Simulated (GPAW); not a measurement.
**SrMg2Sb2 (P-3m1): one start, several treatments of the self-energy**

It takes space group P-3m1 (No. 164, trigonal). The conventional cell has a = 4.700 Å, b = 4.700 Å, c = 7.830 Å, α = 90.00°, β = 90.00°, γ = 120.00°. Nearest to Sr lie 6 Sb at 3.38 Å. Nearest to Mg lie 4 Sb at 2.86 to 2.91 Å. Nearest to Sb lie 4 Mg at 2.86 to 2.91 Å and 3 Sr at 3.38 Å. Farther neighbours are not listed.

```xyz
5
Lattice="4.7000 0.0000 0.0000 -2.3500 4.0703 0.0000 0.0000 0.0000 7.8300" Properties=species:S:1:pos:R:3 pbc="T T T"
Sr    0.0000    0.0000    0.0000
Mg    0.0000    2.7135    4.9219
Mg    2.3500    1.3568    2.9081
Sb    0.0000    2.7135    2.0131
Sb    2.3500    1.3568    5.8169
```

```yaml
method: DFT, LDA, plane waves, PAW (and 3 further levels or steps)
program: GPAW 26.7.0
settings_of_one_run: cutoff 450 eV, GPAW PAW setups 1.2.1 data release, 3×3×2 k-mesh, nbands 253
cost: 6 runs, 4.2 min in all on 4 MPI ranks of Arm Neoverse V1, shared host (the runs of this entry)
notes: The cell and positions come from the Crystallography Open Database and are kept as given unless a step says otherwise. Limits: no spin-orbit coupling. Bands and cutoff are finite, so the gap is not at the basis limit. The miss can reach some tenths of an eV and take either sign; the mesh is an error of its own. The 3×3×2 mesh is coarse for this cell, which bears on the long-range parts of exchange and screening.
g0w0_godby_needs_plasmon_pole: 1.670 eV
one_shot_hse06: 1.885 eV
g0w0_extrapolated_in_the_cutoff: 2.025 eV
one_shot_hartree_fock: 6.597 eV
g0w0_full_frequency_hilbert_transform: 1.705 eV
known_limits: not at the basis limit; no spin-orbit coupling; coarse k mesh
```

One-shot HSE06: +0.214 eV against G0W0, Godby-Needs plasmon pole. G0W0, extrapolated in the cutoff: +0.355 eV against G0W0, Godby-Needs plasmon pole, at other bands or cutoff, so not like for like.

[Paths, hosts, dates, memory and timing lines, banners, echoed tables and standing remarks are left out of the program output.]

[Logs are printed without paths, hosts, clocks, repeated set-up lines and the standing remarks that a program may print on its own settings, such as how far it seeks lower states.]

[Runs of the session that timed out or met a known fault of the program may be left out.]

[Hosts, paths, dates, database ids (printed as entryN), source tags and the programs' standing remarks are cut or masked in the printed files.]
